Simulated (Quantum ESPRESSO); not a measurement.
# CaF2 (Fluorite): from Born charge to LO-TO splitting

Aim: work out the LO frequency and the static dielectric constant of CaF2 (Fluorite) from one linear-response run, then check them.

Calculated with Quantum ESPRESSO 7.5; DFT LDA, scalar-relativistic, plane waves, PseudoDojo norm-conserving pseudopotentials.

### 1. The relaxed structure

It takes space group Fm-3m (No. 225, cubic). The conventional cell has a = 5.320 Å, b = 5.320 Å, c = 5.320 Å, α = 90.00°, β = 90.00°, γ = 90.00°. Nearest to Ca lie 8 F at 2.30 Å. Nearest to F lie 4 Ca at 2.30 Å. Farther neighbours and most contacts between anions are not listed.

As a file:

```xyz
3
Lattice="-2.6602 0.0000 2.6602 0.0000 2.6602 2.6602 -2.6602 2.6602 0.0000" Properties=species:S:1:pos:R:3 pbc="T T T"
Ca    0.0000    0.0000    0.0000
F    -3.9903    3.9903    3.9903
F    -1.3301    1.3301    1.3301
```

This is the cell after its relaxation at this level of theory, not the database cell from which that began.

### 2. What the response run gave

A linear-response run on the relaxed cell, with the response to an electric field; only its zone-centre results are used. Cutoff 92 Ry, k mesh 8×8×8.

Log:

```text
[banners, grids, parts of the stress and lines that vanish by symmetry left out]
Program PHONON v.7.5
     Reading xml data from directory:

[...]
Exchange-correlation= PW
                           (   1   4   0   0   0   0   0)
[...]
kinetic-energy cut-off    =      92.0000  Ry
     charge density cut-off    =     368.0000  Ry
     convergence threshold     =      1.0E-18
[...]
Exchange-correlation= PW
                           (   1   4   0   0   0   0   0)
[...]
q = (   0.0000000   0.0000000   0.0000000 )
     49 Sym.Ops. (with q -> -q+G )
     G cutoff =  942.2784  (  30395 G-vectors)     FFT grid: ( 45, 45, 45)
     number of k points=    29
[...]
Mode symmetry, O_h (m-3m)  point group:
[...]
Dielectric constant
[...]
End of electric fields calculation
          Dielectric constant in cartesian axis
          (       2.364580814       0.000000000      -0.000000000 )
          (       0.000000000       2.364580814       0.000000000 )
          (      -0.000000000       0.000000000       2.364580814 )
          Effective charges (d Force / dE) in cartesian axis without acoustic sum rule applied (asr)
           atom    1  Ca    Mean Z*:        2.38216
      Ex  (        2.38216        0.00000        0.00000 )
      Ey  (       -0.00000        2.38216       -0.00000 )
      Ez  (        0.00000       -0.00000        2.38216 )
           atom    2  F     Mean Z*:       -1.19095
      Ex  (       -1.19095        0.00000        0.00000 )
      Ey  (        0.00000       -1.19095        0.00000 )
      Ez  (        0.00000        0.00000       -1.19095 )
           atom    3  F     Mean Z*:       -1.19095
      Ex  (       -1.19095        0.00000       -0.00000 )
      Ey  (        0.00000       -1.19095       -0.00000 )
      Ez  (       -0.00000        0.00000       -1.19095 )
          Effective charges Sum: Mean:        0.00025
[...]
Effective charges (d Force / dE) in cartesian axis with asr applied:
           atom    1  Ca    Mean Z*:        2.38207
[...]
atom    2  F     Mean Z*:       -1.19104
[...]
atom    3  F     Mean Z*:       -1.19104
[...]
Representation #   1 modes #   1   2   3
[...]
End of self-consistent calculation
     Convergence has been achieved
     Representation #   2 modes #   4   5   6
[...]
End of self-consistent calculation
     Convergence has been achieved
     Representation #   3 modes #   7   8   9
[...]
End of self-consistent calculation
     Convergence has been achieved
[...]
Dielectric constant in cartesian axis
          (       2.364580814       0.000000000      -0.000000000 )
          (       0.000000000       2.364580814       0.000000000 )
          (      -0.000000000       0.000000000       2.364580814 )
          Effective charges (d Force / dE) in cartesian axis without acoustic sum rule applied (asr)
           atom    1  Ca    Mean Z*:        2.38216
      Ex  (        2.38216        0.00000        0.00000 )
      Ey  (       -0.00000        2.38216       -0.00000 )
      Ez  (        0.00000       -0.00000        2.38216 )
           atom    2  F     Mean Z*:       -1.19095
      Ex  (       -1.19095        0.00000        0.00000 )
      Ey  (        0.00000       -1.19095        0.00000 )
      Ez  (        0.00000        0.00000       -1.19095 )
           atom    3  F     Mean Z*:       -1.19095
      Ex  (       -1.19095        0.00000       -0.00000 )
      Ey  (        0.00000       -1.19095       -0.00000 )
      Ez  (       -0.00000        0.00000       -1.19095 )
          Effective charges Sum: Mean:        0.00025
[...]
Effective charges (d Force / dE) in cartesian axis with asr applied:
           atom    1  Ca    Mean Z*:        2.38207
[...]
atom    2  F     Mean Z*:       -1.19104
[...]
atom    3  F     Mean Z*:       -1.19104
[...]
q = (    0.000000000   0.000000000   0.000000000 )
[...]
freq (    1) =      -0.079744 [THz] =      -2.659982 [cm-1]
     freq (    2) =      -0.079744 [THz] =      -2.659982 [cm-1]
     freq (    3) =      -0.079744 [THz] =      -2.659982 [cm-1]
     freq (    4) =       8.358729 [THz] =     278.817186 [cm-1]
     freq (    5) =       8.358729 [THz] =     278.817186 [cm-1]
     freq (    6) =       8.358729 [THz] =     278.817186 [cm-1]
     freq (    7) =      10.180076 [THz] =     339.570799 [cm-1]
     freq (    8) =      10.180076 [THz] =     339.570799 [cm-1]
     freq (    9) =      10.180076 [THz] =     339.570799 [cm-1]
[...]
Mode symmetry, O_h (m-3m)  point group:
     freq (   1-   3) =         -2.7  [cm-1]   --> T_1u G_15  G_4- I
     freq (   4-   6) =        278.8  [cm-1]   --> T_1u G_15  G_4- I
     freq (   7-   9) =        339.6  [cm-1]   --> T_2g G_25' G_5+ R

   JOB DONE.
```

```csv
quantity,value
cell volume Ω (Å³),37.651
mass of Ca (u),40.078
mass of F (u),18.998
"Born charge of Ca, raw (e)",2.382
"Born charge of F, raw (e)",-1.191
ε∞,2.365
ω(TO) after the sum rule (cm⁻¹),278.8
```

### 3. The calculation

The charges must sum to zero over the cell; taking off their mean, 0.000 e, leaves Z* = 2.382 e on Ca. In the polar mode Ca moves against the two F, so the reduced mass is μ = 40.08 × 38.00 / 78.07 = 19.505 u.

A longitudinal wave builds up a field that adds to the restoring force: ω(LO)² = ω(TO)² + 4π Z*² / (μ Ω ε∞), in Hartree atomic units. With μ = 35555 electron masses and Ω = 254.08 bohr³ the second term is 3.3381e-06 Ha², or 160796 cm⁻² (1 Ha = 219474.6 cm⁻¹).

So ω(LO) = √(77746 + 160796) = 488.4 cm⁻¹, and by the Lyddane-Sachs-Teller relation ε₀ = ε∞ (ω(LO)/ω(TO))² = 7.26.

### 4. Check against the program

The analysis program adds the same non-analytic term to the full matrix, here for q along (1 0 0).

Log:

```text
[banners, grids, parts of the stress and lines that vanish by symmetry left out]
[banner, memory and clock lines left out]
Program DYNMAT v.7.5

     Reading Dynamical Matrix from file g.dyn
     ...Force constants read
     ...epsilon and Z* read

     Polarizability (A^3 units)
     multiply by 0.687351 for Clausius-Mossotti correction
         4.088552    0.000000   -0.000000
         0.000000    4.088552    0.000000
        -0.000000    0.000000    4.088552

     IR activities are in (D/A)^2/amu units

# mode   [cm-1]    [THz]      IR
    1     -0.00   -0.0000    0.0000
    2     -0.00   -0.0000    0.0000
[...]
8    339.59   10.1806    0.0000
    9    488.40   14.6419    6.7118

[end of the log left out, with the tail of the file of modes that dynmat.x writes under the same name]
```

ε₀ comes from the program's run without a direction of q.

```csv
quantity,by hand,program
ω(LO) (cm⁻¹),488.4,488.4
ε₀,7.26,7.25
```

### 5. Summary of results

| Property | Result |
| --- | --- |
| TO mode | 278.8 cm⁻¹ |
| LO mode | 488.4 cm⁻¹ |
| static dielectric constant | 7.255 |

In words: The LO mode of CaF2 (Fluorite) lies at 488 cm⁻¹, 210 cm⁻¹ above the TO mode; the formula meets the program within 0.1 cm⁻¹, as it must for a cubic crystal with one polar mode. ω(LO)² − ω(TO)² goes with Z*²/ε∞: an error of 5 % in ε∞ would move the LO mode by 7.9 cm⁻¹, and semilocal functionals tend to overestimate ε∞. These are harmonic values at zero temperature, at the volume of this functional, for the structure held cubic; stability elsewhere in the zone is no part of this calculation.

Wall times in the study that this comes from, which may hold more runs than are used here (LDA, CaF2, 3 atoms, k-mesh 8×8×8, cutoff 92 Ry), on shared hosts:

| program | run | hardware | runs | wall time |
| --- | --- | --- | --- | --- |
| Quantum ESPRESSO's pw.x | SCF | 4 MPI ranks of Arm Neoverse V1 | 1 | 14 s |
| Quantum ESPRESSO's ph.x | phonons by linear response | 4 MPI ranks of Arm Neoverse V1 | 1 | 4.4 min |
| Quantum ESPRESSO's dynmat.x | zone-centre modes, IR and Raman | 1 thread of Arm Neoverse V1 | 2 | 0.46 s each |

Each time is that of one step. Some steps read the files of earlier runs, which need not all be listed here.

[Host names and launcher messages were left out of these logs when they were recorded.]

[Logs are printed without paths, hosts, clocks, repeated set-up lines and the standing remarks that a program may print on its own settings, such as how far it seeks lower states.]

[Hosts, paths, dates, database ids (printed as entryN), source tags and the programs' standing remarks are cut or masked in the printed files.]
